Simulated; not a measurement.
# How well the gap of SiC (F-43m) can be computed, part 2 of 2

The study climbs from cheap functionals to G0W0 on SiC (F-43m) and then asks what each convergence step is worth.

Density functionals, hybrids, G0W0, plane waves, PAW. Known limits of the many-body steps: not at the basis limit; coarse k mesh.

So far. Step 10 (G0W0, 6×6×6 mesh, 132 empty bands, screening to 200 eV): Against the run with 6×6×6 mesh, 61 empty bands, screening to 120 eV, the gap moves by +0.14 eV. Step 11 (G0W0@PBE, 4×4×4 mesh, 61 empty bands, screening to 120 …): Against the run with 6×6×6 mesh, 61 empty bands, screening to 120 eV, the gap moves by −0.08 eV, while the start moved by −0.04 eV.

In doubt: masses and optical values from hybrid runs of this build are listed as unsure (steps 12, 15), which bears on the screening that GW takes from such a start.

## 12. G0W0@HSE06, 6×6×6 mesh, 61 empty bands, screening to 120 eV

The same correction from a different start measures what one shot leaves open.

This step: G0W0 on HSE06, plane waves, PAW.

The input, input.yaml:

```yaml
crystal:
  lattice:
    - [0.0, 2.179, 2.179]
    - [2.179, 0.0, 2.179]
    - [2.179, 2.179, 0.0]
  atoms:
    - { symbol: Si, position: [0.0, 0.0, 0.0] }
    - { symbol: C, position: [0.25, 0.25, 0.25] }
kpoints:
  mp_grid: { grid: [6, 6, 6] }
hamiltonian:
  xc: hse06
scf:
  occupations: { method: fixed }
gw:
  n_empty_bands: 61
  ecut_chi: 120
  qp_bands: [v2, c2]
  qp_kpoints: band_edges
  screening: { model: contour_deformation }
```

On the command line:

```bash
$ dft run input.yaml --threads 2 --pin off --max-ram 92160MiB --backend cuda --events-out ev --progress --plain --runs-dir out --devices 1 --max-vram 13GiB  # rebuilt from the run's record
```

Elapsed: 18 s, on 1 × NVIDIA H100 80GB HBM3 (shared by 6 runs) with 2 threads of AMD EPYC 7R13 (Zen 3), shared host; peak memory 1.1 GiB.

This step gave:

- bands summed: 65
- RPA ε∞ on this mesh (eigenvalues): 5.828, 5.828, 5.828
- plane waves in the screening matrix: 59
- G0W0 gap on the mesh: 2.484 eV
- k of the valence top: 0, 0, 0
- k of the conduction bottom: 0, -0.5, -0.5
- starting gap on the mesh: 2.228 eV
- least direct G0W0 gap on the computed points: 6.027 eV

Against the run with 6×6×6 mesh, 61 empty bands, screening to 120 eV on PBE, the gap moves by +0.38 eV, while the start moved by +0.87 eV.

## 13. G0W0@PBE, 6×6×6 mesh, 61 empty bands, screening to 120 eV, plasmon pole

A plasmon pole stands in for the full frequency dependence of the screening; this run shows what that costs in accuracy.

This step: G0W0 on PBE, plane waves, PAW.

input.yaml: that of step 12 with these lines changed.

```diff
@@ -11,3 +11,3 @@
 hamiltonian:
-  xc: hse06
+  xc: pbe
 scf:
@@ -19,2 +19,2 @@
   qp_kpoints: band_edges
-  screening: { model: contour_deformation }
+  screening: { model: godby_needs }
```

The job ended after 10 s (1 × NVIDIA H100 80GB HBM3 (shared by 6 runs) with 2 threads; peak memory 0.99 GiB).

This step gave:

- bands summed: 65
- plasmon-pole fit frequency: 23.09 eV
- RPA ε∞ on this mesh (eigenvalues): 7.148, 7.148, 7.148
- plane waves in the screening matrix: 59
- G0W0 gap on the mesh: 2.057 eV
- k of the valence top: 0, 0, 0
- k of the conduction bottom: 0, -0.5, -0.5
- starting gap on the mesh: 1.353 eV
- least direct G0W0 gap on the computed points: 5.533 eV

Against the run with 6×6×6 mesh, 61 empty bands, screening to 120 eV, the gap moves by −0.04 eV.

## 14. G0W0@PBE, 6×6×6 mesh, 61 empty bands, screening to 120 eV, hard PAW files

Other atomic data (hard PAW) test the pseudisation: the cutoff goes from 420 to 820 eV, with the same valence electrons.

input.yaml: that of step 13 with these lines changed.

```diff
@@ -12,2 +12,3 @@
   xc: pbe
+  pseudopotentials: { kind: paw, source: dft }
 scf:
@@ -19,2 +20,2 @@
   qp_kpoints: band_edges
-  screening: { model: godby_needs }
+  screening: { model: contour_deformation }
```

The job ended after 6.4 s (1 × NVIDIA H100 80GB HBM3 (shared by 6 runs) with 2 threads; peak memory 0.99 GiB; 8.4 s of CPU time).

This step gave:

* bands summed: 65
* RPA ε∞ on this mesh (eigenvalues): 7.151, 7.151, 7.151
* plane waves in the screening matrix: 59
* G0W0 gap on the mesh: 2.109 eV
* k of the valence top: 0, 0, 0
* k of the conduction bottom: 0, -0.5, -0.5
* starting gap on the mesh: 1.352 eV
* least direct G0W0 gap on the computed points: 5.597 eV

Against the run with 6×6×6 mesh, 61 empty bands, screening to 120 eV, the gap moves by +0.007 eV.

## 15. G0W0@PBE0, 6×6×6 mesh, 61 empty bands, screening to 120 eV

This step: G0W0 on PBE0, plane waves, PAW.

input.yaml: that of step 14 with these lines changed.

```diff
@@ -11,4 +11,3 @@
 hamiltonian:
-  xc: pbe
-  pseudopotentials: { kind: paw, source: dft }
+  xc: pbe0
 scf:
```

The job ended after 14 s (1 × NVIDIA H100 80GB HBM3 (shared by 6 runs) with 2 threads; peak memory 1.1 GiB; 17 s of CPU time).

Numbers from this step:

- bands summed: 65
- RPA ε∞ on this mesh (eigenvalues): 5.399, 5.399, 5.399
- plane waves in the screening matrix: 59
- G0W0 gap on the mesh: 2.649 eV
- k of the valence top: 0, 0, 0
- k of the conduction bottom: 0, -0.5, -0.5
- starting gap on the mesh: 2.953 eV
- least direct G0W0 gap on the computed points: 6.225 eV

Against the run with 6×6×6 mesh, 61 empty bands, screening to 120 eV on HSE06, the gap moves by +0.16 eV, while the start moved by +0.73 eV.

## 16. The ladder

Times are wall times on 1 × NVIDIA H100 80GB HBM3 (shared by 6 runs) with 2 threads of AMD EPYC 7R13 (Zen 3), shared host, good to a factor of about two. G0W0 rows are gaps on the mesh, lowered by the amount that the mesh misses the start's edges, a rough step that assumes the same correction there.

```csv
level,gap (eV),least direct gap (eV),time
PBE,1.36,4.55,3.1 s
LDA,1.32,4.51,2 s
HSE06,2.23,5.72,17 s
PBE0,2.95,6.46,11 s
DDH-PBE0,2.26,5.64,9.7 s
G0W0@PBE (21 empty bands),1.82,-,7.8 s
G0W0@PBE (61 empty bands),2.10,-,5.8 s
G0W0@PBE (132 empty bands),2.24,-,6.5 s
"G0W0@PBE (61 empty bands, 4×4×4)",2.02,-,3.9 s
G0W0@HSE06 (61 empty bands),2.48,-,18 s
"G0W0@PBE (61 empty bands, plasmon pole)",2.06,-,10 s
"G0W0@PBE (61 empty bands, hard PAW)",2.11,-,6.4 s
G0W0@PBE0 (61 empty bands),2.65,-,14 s
```

## 17. Adding up the best estimate

```csv
term,eV,running total (eV)
"G0W0 on the mesh, top rung",2.244,2.244
"to the limit, by a line in one over the bands through the two top rungs",+0.129,2.373
```

Changes that are not added in, each against a run with equal bands and cutoff:

```csv
change,eV
the coarser 4×4×4 mesh (change of the correction alone),−0.04
start HSE06,+0.38
plasmon pole in place of full frequency,−0.04
hard PAW files,+0.01
start PBE0,+0.55
```

## 18. Summary of results

* PBE gap: 1.36 eV, indirect
* HSE06: 2.23 eV
* PBE0: 2.95 eV
* DDH-PBE0: 2.26 eV
* G0W0, top rung on the mesh: 2.24 eV
* best estimate, G0W0@PBE: 2.37 eV
* GW settings of the top rung: 6×6×6 mesh, 132 empty bands, screening to 200 eV
* known limits: one-shot GW, static lattice

What this shows: The best estimate for G0W0@PBE is 2.37 eV, indirect by PBE, against 1.36 eV at the start. The pair of rungs below gives a limit −0.10 eV away. Of the changes left open the largest, +0.55 eV, comes from starting at PBE0. Among the functionals DDH-PBE0 comes nearest: −0.11 eV from the estimate. HSE06 is about as near. That ranking leans on the start chosen for G0W0. The RPA ε∞ on the GW mesh averages 7.1 against 7.0 from perturbation theory, which takes a denser mesh of its own and holds the xc response as well. All runs took 2.2 min, 57 % of it in G0W0. Against experiment, by the best estimate: the gap of 2.37 eV lies −0.03 eV from the measured 2.4 eV (indirect, 2018); the gap of 2.37 eV lies −0.02 eV from the measured 2.39 eV (kind not stated, quoted 2020). The calculation has static nuclei and no excitons; a measured gap holds zero-point and thermal motion, which mostly lowers it. The computed ε∞ of 6.96 stands beside the measured 6.49 (quoted 1999).

[Paths, hosts, dates, memory and timing lines, banners, echoed tables and standing remarks are left out of the program output.]

[Logs are printed without paths, hosts, clocks, repeated set-up lines and the standing remarks that a program may print on its own settings, such as how far it seeks lower states.]

[Runs of the session that timed out or met a known fault of the program may be left out.]

[Cells called generated may have been cut or substituted from an entry of the Crystallography Open Database or the Materials Project.]

[Hosts, paths, dates, database ids (printed as entryN), source tags and the programs' standing remarks are cut or masked in the printed files.]
